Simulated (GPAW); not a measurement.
# A GW run on CsBr (Fm-3m) in GPAW, with inputs changed

Aim: change inputs of a GW run on CsBr (Fm-3m) and see what moves.

Main program and level: GPAW 26.7.0; LDA and many-body steps on it, plane waves.

### Step 1. The starting structure

The structure is cubic, space group Fm-3m (No. 225). The conventional cell has a = 7.322 Å, b = 7.322 Å, c = 7.322 Å, α = 90.00°, β = 90.00°, γ = 90.00°. Nearest to Cs lie 6 Br at 3.66 Å. Br has 6 Cs at 3.66 Å nearest. Farther neighbours and most contacts between anions are not listed.

As a file:

```xyz
2
Lattice="0.0000 3.6610 3.6610 3.6610 0.0000 3.6610 3.6610 3.6610 0.0000" Properties=species:S:1:pos:R:3 pbc="T T T"
Cs    0.0000    0.0000    0.0000
Br    3.6610    3.6610    3.6610
```

The cell and positions are those that the Materials Project relaxed with its own functionals (PBE, PBE+U or r2SCAN), kept fixed. This is not the form that CsBr usually takes at ambient conditions. Spin-orbit coupling is left out unless a step names it.

### Step 2. Base

This step: GPAW 26.7.0; G0W0 on LDA, plane waves, PAW.

Now the one-shot GW correction: screening in the RPA, then the self-energy of the levels asked for.

The input, run.py:

```python
import json
import numpy as np
from gpaw.mpi import world
from gpaw.response.g0w0 import G0W0

gw = G0W0('full.gpw',
    filename='gw',
    kpts=[0],
    bands=(6, 10),
    ecut=39,
    nbands=54,
    integrate_gamma='WS',
    ppa=True)
gw.calculate()
res = {mode: {k: v for k, v in r.items() if k != 'sigma_eskwn'}
       for mode, r in gw.all_results.items()}

if world.rank == 0:
    with open('result.json', 'w') as f:
        json.dump(res, f, default=lambda x: x.tolist())
```

Started as:

```bash
$ mpirun -n 4 gpaw python run.py
```

Numbers of over 12 decimals in the logs are rounded to 6 here.

Output:

```text
Using integrator: PointIntegrator
FrequencyGridDescriptor(from 0.000+0.000j to 0.000+27.211j eV, 2 points)
Nonperiodic BCs:  [False False False]
Using integrator: PointIntegrator
FrequencyGridDescriptor(from 0.000+0.000j to 0.000+27.211j eV, 2 points)
Nonperiodic BCs:  [False False False]
  ___  _ _ _
 |   || | | |
 | | || | | |
 |__ ||_____|
 |___|

BZ k-points: Symmetries present (total): 48

  [... matrices ...]
64 k-points: 4 x 4 x 4 Monkhorst-Pack grid + [1/8,1/8,1/8]
8 k-points in the irreducible part of the Brillouin zone
       k-points in crystal coordinates                weights
   0:     0.00000000    0.00000000    0.00000000          1/64
   1:     0.25000000    0.25000000    0.00000000          6/64
   2:     0.25000000    0.25000000    0.25000000          8/64
   3:     0.50000000    0.25000000   -0.25000000          6/64
   4:     0.50000000    0.25000000    0.25000000         12/64
   5:     0.50000000    0.50000000    0.00000000          3/64
   6:     0.50000000    0.50000000    0.25000000         24/64
   7:     0.50000000    0.50000000    0.50000000          4/64

Distributing spins, k-points and bands (1 x 1 x 4) over 4 processes
Number of blocks: 1

Quasi particle states:
k-points (IBZ indices): [0]
Band range: (6, 10)
  [... matrices ...]
Computational parameters:
Plane wave cut-off: 39 eV
Number of bands: 54
Coulomb cutoff: None
Broadening: 0.1 eV

fxc modes: GW
Kernel: RPA
Using Godby-Needs plasmon-pole approximation:
  Fitting energy: i*E0, E0 = 1.000 Hartree
Summing all q:

Calculating screened Coulomb potential
No Coulomb truncation
FrequencyGridDescriptor(from 0.000+0.000j to 0.000+27.211j eV, 2 points)
Removing empty qpoint cache files...

Calculating chi0 body with:
    Ground state adapter containing:
    Number of spins: 1
    Number of kpoints: 64
    Number of irreducible kpoints: 8
    Number of completely occupied states: 8
    Number of partially occupied states: 8
    Occupied states memory: 2.402710 M / cpu

    Linear response parametrization:
    q_c: [0.0, 0.0, 0.0]
    Number of frequency points: 2
    Planewave cutoff: 39.0
    Number of bands: 54
    Number of planewaves: 59
    Broadening (eta): 1e-06
    comm.size: 4
    kncomm.size: 4
    blockcomm.size: 1

    Memory estimate of potentially large arrays:
        chi0_wGG: 0.106232 M / cpu
Integrating chi0 body.

Symmetries of q_c:
    Direct symmetries (Uq -> q): 48
    Indirect symmetries (TUq -> q): 0
In total 48 allowed symmetries.

  [... matrices ...]
8 groups of equivalent kpoints. 87.5% reduction.

Integral kind: response function
Integrating chi0 head and wings.

Symmetries of q_c:
    Direct symmetries (Uq -> q): 48
    Indirect symmetries (TUq -> q): 0
In total 48 allowed symmetries.

  [... matrices ...]
8 groups of equivalent kpoints. 87.5% reduction.

Integral kind: response function wings

Calculating chi0 body with:
    Ground state adapter containing:
    Number of spins: 1
    Number of kpoints: 64
    Number of irreducible kpoints: 8
    Number of completely occupied states: 8
    Number of partially occupied states: 8
    Occupied states memory: 2.402710 M / cpu

    Linear response parametrization:
[... the further q-points ...]

Results:
f:      Occupation numbers
eps:     KS-eigenvalues [eV]
vxc:     KS vxc [eV]
exx:     Exact exchange [eV]
sigma:   Self-energies [eV]
dsigma:  Self-energy derivatives
Z:       Renormalization factors
qp:      QP-energies [eV]

k-point 0 (0): (0.000, 0.000, 0.000)                GW
band       f     eps     vxc     exx   sigma  dsigma       Z      qp
                                                                   GW
   6   1.000   0.159 -15.461 -19.091   2.274  -0.227   0.815  -0.945
   7   1.000   0.159 -15.461 -19.091   2.274  -0.227   0.815  -0.945
   8   0.000   4.099  -7.834  -3.899  -2.626  -0.146   0.873   5.242
   9   0.000   6.425  -8.110  -3.720  -2.678  -0.152   0.868   7.911
```

Run time: 14 s. Hardware: 4 MPI ranks of Arm Neoverse V2, shared host; peak memory 1.1 GiB; 55 s of CPU time.

This step gave:

```
G0W0 gap on the points computed              : 6.188 eV
least direct G0W0 gap on the computed points : 6.188 eV
Z at the valence top                         : 0.8149
Z at the conduction bottom                   : 0.8729
starting gap on the mesh                     : 3.940 eV
k of the valence top                         : 0, 0, 0
k of the conduction bottom                   : 0, 0, 0
```

The gap on the mesh goes from 3.94 eV to 6.19 eV, a correction of +2.25 eV.

### Step 3. Fewer bands

run.py: that of step 2 with these lines changed.

```diff
@@ -9,4 +9,4 @@
     bands=(6, 10),
-    ecut=39,
-    nbands=54,
+    ecut=52,
+    nbands=28,
     integrate_gamma='WS',
```

Started as:

```bash
$ mpirun -n 4 gpaw python run.py
```

Output:

```text
Using integrator: PointIntegrator
FrequencyGridDescriptor(from 0.000+0.000j to 0.000+27.211j eV, 2 points)
Nonperiodic BCs:  [False False False]
Using integrator: PointIntegrator
FrequencyGridDescriptor(from 0.000+0.000j to 0.000+27.211j eV, 2 points)
Nonperiodic BCs:  [False False False]
  ___  _ _ _
 |   || | | |
 | | || | | |
 |__ ||_____|
 |___|

BZ k-points: Symmetries present (total): 48

  [... matrices ...]
64 k-points: 4 x 4 x 4 Monkhorst-Pack grid + [1/8,1/8,1/8]
8 k-points in the irreducible part of the Brillouin zone
       k-points in crystal coordinates                weights
   0:     0.00000000    0.00000000    0.00000000          1/64
   1:     0.25000000    0.25000000    0.00000000          6/64
   2:     0.25000000    0.25000000    0.25000000          8/64
[...]
6:     0.50000000    0.50000000    0.25000000         24/64
   7:     0.50000000    0.50000000    0.50000000          4/64

Distributing spins, k-points and bands (1 x 1 x 4) over 4 processes
Number of blocks: 1

Quasi particle states:
k-points (IBZ indices): [0]
Band range: (6, 10)
  [... matrices ...]
Computational parameters:
Plane wave cut-off: 52 eV
Number of bands: 28
Coulomb cutoff: None
Broadening: 0.1 eV

fxc modes: GW
Kernel: RPA
Using Godby-Needs plasmon-pole approximation:
  Fitting energy: i*E0, E0 = 1.000 Hartree
Summing all q:

Calculating screened Coulomb potential
No Coulomb truncation
FrequencyGridDescriptor(from 0.000+0.000j to 0.000+27.211j eV, 2 points)
Removing empty qpoint cache files...

Calculating chi0 body with:
    Ground state adapter containing:
    Number of spins: 1
    Number of kpoints: 64
    Number of irreducible kpoints: 8
    Number of completely occupied states: 8
    Number of partially occupied states: 8
    Occupied states memory: 2.402710 M / cpu

    Linear response parametrization:
    q_c: [0.0, 0.0, 0.0]
    Number of frequency points: 2
    Planewave cutoff: 52.0
    Number of bands: 28
    Number of planewaves: 65
    Broadening (eta): 1e-06
    comm.size: 4
    kncomm.size: 4
    blockcomm.size: 1

    Memory estimate of potentially large arrays:
        chi0_wGG: 0.128937 M / cpu
Integrating chi0 body.

Symmetries of q_c:
    Direct symmetries (Uq -> q): 48
    Indirect symmetries (TUq -> q): 0
In total 48 allowed symmetries.

  [... matrices ...]
8 groups of equivalent kpoints. 87.5% reduction.

Integral kind: response function
Integrating chi0 head and wings.

Symmetries of q_c:
    Direct symmetries (Uq -> q): 48
    Indirect symmetries (TUq -> q): 0
In total 48 allowed symmetries.

  [... matrices ...]
8 groups of equivalent kpoints. 87.5% reduction.

Integral kind: response function wings

Calculating chi0 body with:
    Ground state adapter containing:
    Number of spins: 1
    Number of kpoints: 64
    Number of irreducible kpoints: 8
    Number of completely occupied states: 8
    Number of partially occupied states: 8
    Occupied states memory: 2.402710 M / cpu

    Linear response parametrization:
[... the further q-points ...]

Results:
f:      Occupation numbers
eps:     KS-eigenvalues [eV]
vxc:     KS vxc [eV]
exx:     Exact exchange [eV]
sigma:   Self-energies [eV]
dsigma:  Self-energy derivatives
Z:       Renormalization factors
qp:      QP-energies [eV]

k-point 0 (0): (0.000, 0.000, 0.000)                GW
band       f     eps     vxc     exx   sigma  dsigma       Z      qp
                                                                   GW
   6   1.000   0.159 -15.461 -19.091   2.591  -0.217   0.822  -0.694
   7   1.000   0.159 -15.461 -19.091   2.590  -0.217   0.822  -0.695
   8   0.000   4.099  -7.834  -3.899  -2.296  -0.141   0.877   5.536
   9   0.000   6.425  -8.110  -3.720  -2.210  -0.142   0.876   8.334
```

It took 9.2 s on 4 MPI ranks; peak memory 1 GiB; 37 s of CPU time.

Numbers from this step:

```
G0W0 gap on the points computed              : 6.230 eV
least direct G0W0 gap on the computed points : 6.230 eV
Z at the valence top                         : 0.8220
Z at the conduction bottom                   : 0.8765
starting gap on the mesh                     : 3.940 eV
k of the valence top                         : 0, 0, 0
k of the conduction bottom                   : 0, 0, 0
```

### Step 4. More bands than the file holds

run.py: that of step 3 with these lines changed.

```diff
@@ -10,3 +10,3 @@
     ecut=52,
-    nbands=28,
+    nbands=1020,
     integrate_gamma='WS',
```

Started as:

```bash
$ mpirun -n 4 gpaw python run.py
```

Output:

```text
Using integrator: PointIntegrator
FrequencyGridDescriptor(from 0.000+0.000j to 0.000+27.211j eV, 2 points)
Nonperiodic BCs:  [False False False]
Using integrator: PointIntegrator
FrequencyGridDescriptor(from 0.000+0.000j to 0.000+27.211j eV, 2 points)
Nonperiodic BCs:  [False False False]
  ___  _ _ _
 |   || | | |
 | | || | | |
 |__ ||_____|
 |___|

BZ k-points: Symmetries present (total): 48

  [... matrices ...]
64 k-points: 4 x 4 x 4 Monkhorst-Pack grid + [1/8,1/8,1/8]
8 k-points in the irreducible part of the Brillouin zone
       k-points in crystal coordinates                weights
   0:     0.00000000    0.00000000    0.00000000          1/64
   1:     0.25000000    0.25000000    0.00000000          6/64
   2:     0.25000000    0.25000000    0.25000000          8/64
[...]
6:     0.50000000    0.50000000    0.25000000         24/64
   7:     0.50000000    0.50000000    0.50000000          4/64

Distributing spins, k-points and bands (1 x 1 x 4) over 4 processes
Number of blocks: 1

Quasi particle states:
k-points (IBZ indices): [0]
Band range: (6, 10)
  [... matrices ...]
Computational parameters:
Plane wave cut-off: 52 eV
Number of bands: 1020
Coulomb cutoff: None
Broadening: 0.1 eV

fxc modes: GW
Kernel: RPA
Using Godby-Needs plasmon-pole approximation:
  Fitting energy: i*E0, E0 = 1.000 Hartree
Summing all q:

Calculating screened Coulomb potential
No Coulomb truncation
FrequencyGridDescriptor(from 0.000+0.000j to 0.000+27.211j eV, 2 points)
Removing empty qpoint cache files...

Calculating chi0 body with:
    Ground state adapter containing:
    Number of spins: 1
    Number of kpoints: 64
    Number of irreducible kpoints: 8
    Number of completely occupied states: 8
    Number of partially occupied states: 8
    Occupied states memory: 2.402710 M / cpu

    Linear response parametrization:
    q_c: [0.0, 0.0, 0.0]
    Number of frequency points: 2
    Planewave cutoff: 52.0
    Number of bands: 1020
    Number of planewaves: 65
    Broadening (eta): 1e-06
    comm.size: 4
    kncomm.size: 4
    blockcomm.size: 1

    Memory estimate of potentially large arrays:
        chi0_wGG: 0.128937 M / cpu
Integrating chi0 body.

Symmetries of q_c:
    Direct symmetries (Uq -> q): 48
    Indirect symmetries (TUq -> q): 0
In total 48 allowed symmetries.

  [... matrices ...]
8 groups of equivalent kpoints. 87.5% reduction.

Integral kind: response function

--- the script ended with ---
AssertionError: Increase GS-nbands or decrease chi0-nbands!
```

The job ended after 12 s (4 MPI ranks; peak memory 0.95 GiB).

The run stopped with an error after 12 s.

The program's words: AssertionError: Increase GS-nbands or decrease chi0-nbands!

The fault put into this input: more bands than the file holds.

### Step 5. The runs together

Times are wall times on 4 MPI ranks of Arm Neoverse V2, shared host, good to a factor of about two.

```
        run   mesh  bands  screening cutoff (eV)  DFT gap (eV)  gap on the mesh (eV)  direct (eV)   time
       base  4×4×4     54                     39         3.940                 6.188        6.188   14 s
fewer bands  4×4×4     28                     52         3.940                 6.230        6.230  9.2 s
```

### Step 6. Outcome

| Quantity | Value |
| --- | --- |
| base | 6.188 eV |
| fewer bands | 6.230 eV |
| known limits | not at the basis limit; no spin-orbit coupling |

Fewer bands: +0.043 eV against base (keys changed: ecut_chi and nbands; the shift is their joint effect). Bands and cutoff are finite, so the gap is not at the basis limit. The miss can reach some tenths of an eV and take either sign; the mesh is an error of its own. These stock PAW sets were not made for GW; the filled d or f shell of Br lies in the frozen core, which bears on start and correction. In the G0W0 runs levels were corrected at 1 k point alone, so a gap called «on the mesh» is the least over those, and an edge elsewhere would be missed. The many-body steps are scalar-relativistic: spin-orbit coupling is not in them.

[Paths, hosts, dates, memory and timing lines, banners, echoed tables and standing remarks are left out of the program output.]

[Logs are printed without paths, hosts, clocks, repeated set-up lines and the standing remarks that a program may print on its own settings, such as how far it seeks lower states.]

[Runs of the session that timed out or met a known fault of the program may be left out.]

[Hosts, paths, dates, database ids (printed as entryN), source tags and the programs' standing remarks are cut or masked in the printed files.]
